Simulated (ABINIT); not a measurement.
# A GW chain in ABINIT: Cs2LiGaF6 (P-3m1), part 3 of 3

Aim: the G0W0 gap of Cs2LiGaF6 (P-3m1) on LDA, step by step.

ABINIT 10.8.3; LDA and many-body steps on it, plane waves. Known limits of the many-body steps: not at the basis limit; no spin-orbit coupling; coarse k mesh.

So far. Step 3 (Bands along the symmetry lines): The gap is 5.993 eV, as in the run before at this level. Step 4 (Empty states on the mesh, 3×3×2 mesh, 340 bands): On this mesh the gap is 5.993 eV.

## Step 5: Screening, 3×3×2 mesh, 310 bands, screening to 217.7 eV

The RPA dielectric matrix is built and inverted for each q.

This step: RPA screening on LDA, plane waves, norm-conserving pseudopotentials.

Input file run.abi:

```
acell 3*1.0 Angstrom
rprim 
  6.248999999972 0.000000000007 0.000000000000
  -3.124499999992 5.411792748221 0.000000000000
  0.000000000000 0.000000000000 5.086000000000
ntypat 4
znucl 55 3 31 9
natom 10
typat 1 1 2 3 4 4 4 4 4 4
xred 
  0.333333333333 0.666666666667 0.269900000000
  0.666666666667 0.333333333333 0.730100000000
  0.000000000000 0.000000000000 0.500000000000
  0.000000000000 0.000000000000 0.000000000000
  0.139000000000 0.278000000000 0.761800000000
  0.722000000000 0.861000000000 0.761800000000
  0.139000000000 0.861000000000 0.761800000000
  0.278000000000 0.139000000000 0.238200000000
  0.861000000000 0.722000000000 0.238200000000
  0.861000000000 0.139000000000 0.238200000000
pp_dirpath "pseudos"
pseudos "Cs.upf, Li.upf, Ga.upf, F.upf"
ecut 45
ngkpt 3 3 2
nshiftk 1
shiftk 0 0 0
kptopt 1
chksymbreak 0
istwfk *1
occopt 1
irdwfk 1
optdriver 3
nband 310
ecuteps 8
inclvkb 2
awtr 1
symchi 1
indata_prefix "in"
outdata_prefix "out"
tmpdata_prefix "tmp"
```

Launch:

```sh
$ OMP_NUM_THREADS=1 mpirun -n 4 abinit run.abi > log
```

Numbers of over 12 decimals in the logs are rounded to 6 here.

Output:

```text
.Version 10.8.3 of ABINIT. v10.8.2 released Aug 2026.

 Symmetries : space group P-3 m 1 (#164); Bravais hP (primitive hexag.)
[... echo of the input left out ...]
== DATASET  1 ==================================================================
-   mpi_nproc: 4, omp_nthreads: 1 (-1 if OMP is not activated)

--- !DatasetInfo
iteration_state: {dtset: 1, }
dimensions: {natom: 10, nkpt: 6, mband: 310, nsppol: 1, nspinor: 1, nspden: 1, mpw: 16782, }
cutoff_energies: {ecut:  45.0, pawecutdg:  -1.0, }
electrons: {nelect:   8.40000000E+01, charge:   0.00000000E+00, occopt:   1.00000000E+00, tsmear:   1.00000000E-02, }

 SCREENING: Calculation of the susceptibility and dielectric matrices

 Based on a program developped by R.W. Godby, V. Olevano, G. Onida, and L. Reining.
 Incorporated in ABINIT by V. Olevano, G.-M. Rignanese, and M. Torrent.
.Using double precision arithmetic ; gwpc =  8

[... cell and pseudopotentials left out ...]
--------------------------------------------------------------------------------

 ==== K-mesh for the wavefunctions ====
 Number of points in the irreducible wedge :     6
[... list of points left out ...]
 Together with 12 symmetry operations and time-reversal symmetry
 yields    18 points in the full Brillouin Zone.

 ==== Q-mesh for the screening function ====
 Number of points in the irreducible wedge :     6
[... list of points left out ...]
 Together with 12 symmetry operations and time-reversal symmetry
 yields    18 points in the full Brillouin Zone.

 setmesh: FFT mesh size selected  =    45x   45x   45
          total number of points  =        91125

 vcoul_init : cutoff-mode = AUXILIARY_FUNCTION
 q-points for optical limit:   1
     1)      0.000010    0.000020    0.000030

- screening: taking advantage of time-reversal symmetry
- Maximum band index for partially occupied states nbvw = 42
- Remaining bands to be divided among processors   nbcw = 268
- Number of bands treated by each node ~67

 Number of electrons calculated from density =   84.0000; Expected =   84.0000
 average of density, n =  0.072369
 r_s =    1.4886
 omega_plasma =   25.9497 [eV]

 calculating chi0 at frequencies [eV] :
  1    0.000000E+00    0.000000E+00
  2    0.000000E+00    2.594973E+01

--------------------------------------------------------------------------------
  q-point number  1        q = ( 0.000000, 0.000000, 0.000000) [r.l.u.]
--------------------------------------------------------------------------------
[... chi0 elements left out ...]
 For q-point:  0.000010 0.000020 0.000030
  dielectric constant =   2.2050
  dielectric constant without local fields =   2.4985

  Average fulfillment of the sum rule on Im[epsilon] for q-point    1 :     55.61  [%]
[... wings left out ...]
  q-point number  2        q = ( 0.333333, 0.000000, 0.000000) [r.l.u.]
--------------------------------------------------------------------------------
[... chi0 elements left out ...]
  Average fulfillment of the sum rule on Im[epsilon] for q-point    2 :     60.89  [%]

 [... 4 further q-points ...]
```

This step gave:

```
ε∞ with local fields, on this mesh, along the program's q direction : 2.205
the same without local fields                                       : 2.498
plasma frequency                                                    : 25.95 eV
plane waves in the screening matrix                                 : 1267
```

Local fields lower ε∞ by 12 %. On a Γ-centred mesh this coarse the value itself is usually too large, while a short band sum pulls it down.

## Step 6: Self-energy, 3×3×2 mesh, 310 bands, screening to 217.7 eV

The self-energy is evaluated for the states that the input lists, and the levels follow from it, in one-shot runs by the linearised quasiparticle equation.

This step: G0W0 on LDA, plane waves, norm-conserving pseudopotentials.

run.abi: that of step 5 with these lines changed.

```diff
@@ -31,8 +31,15 @@
 irdwfk 1
-optdriver 3
+optdriver 4
 nband 310
+gwcalctyp 0
+ecutsigx 45
+symsigma 1
+nkptgw 1
+kptgw 
+  0.0000000000 0.0000000000 0.0000000000
+bdgw 
+  40 44
 ecuteps 8
-inclvkb 2
-awtr 1
-symchi 1
+irdscr 1
+ppmodel 1
 indata_prefix "in"
```

Output:

```text
.Version 10.8.3 of ABINIT. v10.8.2 released Aug 2026.

 Symmetries : space group P-3 m 1 (#164); Bravais hP (primitive hexag.)
[... echo of the input left out ...]
== DATASET  1 ==================================================================
-   mpi_nproc: 4, omp_nthreads: 1 (-1 if OMP is not activated)

--- !DatasetInfo
iteration_state: {dtset: 1, }
dimensions: {natom: 10, nkpt: 6, mband: 310, nsppol: 1, nspinor: 1, nspden: 1, mpw: 16782, }
cutoff_energies: {ecut:  45.0, pawecutdg:  -1.0, }
electrons: {nelect:   8.40000000E+01, charge:   0.00000000E+00, occopt:   1.00000000E+00, tsmear:   1.00000000E-02, }

 SIGMA: Calculation of the GW corrections

 Based on a program developped by R.W. Godby, V. Olevano, G. Onida, and L. Reining.
 Incorporated in ABINIT by V. Olevano, G.-M. Rignanese, and M. Torrent.
.Using double precision arithmetic ; gwpc =  8

[... cell and pseudopotentials left out ...]
--------------------------------------------------------------------------------

 ==== K-mesh for the wavefunctions ====
 Number of points in the irreducible wedge :     6
[... list of points left out ...]
 Together with 12 symmetry operations and time-reversal symmetry
 yields    18 points in the full Brillouin Zone.

 ==== Q-mesh for screening function ====
 Number of points in the irreducible wedge :     6
[... list of points left out ...]
 Together with 12 symmetry operations and time-reversal symmetry
 yields    18 points in the full Brillouin Zone.

 vcoul_init : cutoff-mode = AUXILIARY_FUNCTION
 q-points for optical limit:   1
     1)      0.000010    0.000020    0.000030
 setmesh: FFT mesh size selected  =    64x   64x   60
          total number of points  =       245760

 Number of electrons calculated from density =   84.0000; Expected =   84.0000
 average of density, n =  0.072369
 r_s =    1.4886
 omega_plasma =   25.9497 [eV]

 === KS Band Gaps ===
  >>>> For spin  1
   Minimum direct gap =   5.9934 [eV], located at k-point      :   0.0000  0.0000  0.0000
   Fundamental gap    =   5.9934 [eV], Top of valence bands at :   0.0000  0.0000  0.0000
                                       Bottom of conduction at :   0.0000  0.0000  0.0000
 SIGMA fundamental parameters:
 PLASMON POLE MODEL  1
 number of plane-waves for SigmaX                16679
 number of plane-waves for SigmaC and W           1267
 number of plane-waves for wavefunctions         16679
 number of bands                                   310
 number of independent spin polarizations            1
 number of spinorial components                      1
 number of k-points in IBZ                           6
 number of q-points in IBZ                           6
 number of symmetry operations                      12
 number of k-points in BZ                           18
 number of q-points in BZ                           18
 number of frequencies for dSigma/dE                 9
 frequency step for dSigma/dE [eV]                0.25
 number of omega for Sigma on real axis              0
 max omega for Sigma on real axis  [eV]           0.00
 zcut for avoiding poles [eV]                     0.10

 EPSILON^-1 parameters (SCR file):
 dimension of the eps^-1 matrix on file           1267
 dimension of the eps^-1 matrix used              1267
 number of plane-waves for wavefunctions         16679
 number of bands                                   310
 number of q-points in IBZ                           6
 number of frequencies                               2
 number of real frequencies                          1
 number of imag frequencies                          1

 matrix elements of self-energy operator (all in [eV])

 Perturbative Calculation

--- !SelfEnergy_ee
iteration_state: {dtset: 1, }
kpoint     : [   0.000,    0.000,    0.000, ]
spin       : 1
KS_gap     :    5.993
QP_gap     :    9.910
Delta_QP_KS:    3.917
data: !SigmaeeData |
     Band     E0 <VxcDFT>   SigX SigC(E0)      Z dSigC/dE  Sig(E)    E-E0       E
       40  -0.751 -22.267 -30.024   5.316   0.797  -0.255 -24.212  -1.945  -2.696
       41  -0.751 -22.267 -30.024   5.316   0.797  -0.255 -24.212  -1.945  -2.696
       42  -0.612 -22.365 -30.250   5.451   0.794  -0.259 -24.298  -1.933  -2.545
       43   5.381 -12.794  -7.850  -2.670   0.873  -0.146 -10.810   1.984   7.365
       44   7.752  -8.880  -4.161  -2.879   0.885  -0.130  -7.251   1.628   9.380

== END DATASET(S) ==============================================================
================================================================================

 -outvars: echo values of variables after computation  --------
           etotal      0.0000000000E+00
            nband         310
             nkpt           6
          spgroup         164
 [... the other variables as echoed above ...]

 Calculation completed.
```

This step gave:

```yaml
g0w0_gap_on_the_points_computed: 9.91 eV
starting_gap_on_the_mesh: 5.993 eV
k_of_the_valence_top: 0, 0, 0
k_of_the_conduction_bottom: 0, 0, 0
z_at_the_valence_top: 0.794
z_at_the_conduction_bottom: 0.873
least_direct_g0w0_gap_on_the_computed_points: 9.91 eV
```

The gap on the mesh goes from 5.99 eV to 9.91 eV, a correction of +3.92 eV.

Limits: finite bands, cutoff and mesh; no spin-orbit coupling; coarse k mesh. v1 is the top filled band, c1 the lowest empty one. The levels before and after the correction (eV, zero at the valence-band top of each column):

```
           conduction bottom  valence top
Kohn-Sham               5.99         0.00
     G0W0               9.91         0.00
```

```
             level  energy (eV)
Kohn-Sham  Γ v3-v2       -0.139
Kohn-Sham     Γ v1        0.000
Kohn-Sham     Γ c1        5.993
Kohn-Sham     Γ c2        8.364
     G0W0  Γ v3-v2       -0.151
     G0W0     Γ v1        0.000
     G0W0     Γ c1        9.910
     G0W0     Γ c2       11.925
```

## Step 8: Summary of results

| Quantity | Value |
| --- | --- |
| LDA gap | 5.99 eV, direct |
| G0W0 gap on the mesh | 9.91 eV |
| GW settings | 3×3×2 mesh, 310 bands, screening to 217.7 eV, Godby-Needs plasmon pole |
| known limits | not at the basis limit; no spin-orbit coupling; coarse k mesh |

What this shows: G0W0 moves the gap on the mesh from 5.99 eV to 9.91 eV (+3.92 eV), with Z of 0.79 and 0.87 at the edges. Local fields lower the RPA ε∞ on this mesh from 2.50 to 2.21; a Γ-centred mesh this coarse tends to raise both, most where the direct gap is narrow, while a short band sum lowers them. Only 1 of the mesh's irreducible points was corrected, so a valley elsewhere could overtake. Bands and cutoff are finite, so the gap is not at the basis limit. The miss can reach some tenths of an eV and take either sign; the mesh is an error of its own. In the G0W0 run levels were corrected at 1 k point alone, so a gap called «on the mesh» is the least over those, and an edge elsewhere would be missed. The 3×3×2 mesh is coarse for this cell, which bears on the long-range parts of exchange and screening. The many-body steps are scalar-relativistic: spin-orbit coupling is not in them.

[Paths, hosts, dates, memory and timing lines, banners, echoed tables and standing remarks are left out of the program output.]

[Logs are printed without paths, hosts, clocks, repeated set-up lines and the standing remarks that a program may print on its own settings, such as how far it seeks lower states.]

[Runs of the session that timed out or met a known fault of the program may be left out.]

[Hosts, paths, dates, database ids (printed as entryN), source tags and the programs' standing remarks are cut or masked in the printed files.]

[G0W0 gaps are taken among the corrected bands and points alone; a level outside them can change the order at an edge.]

[Where the unnamed code stands beside ABINIT at settings called matched, ABINIT's density can come from a denser mesh and the files from another edition; pairs whose starting gaps differed by over 0.03 eV were left out, so agreement reads better than it is.]
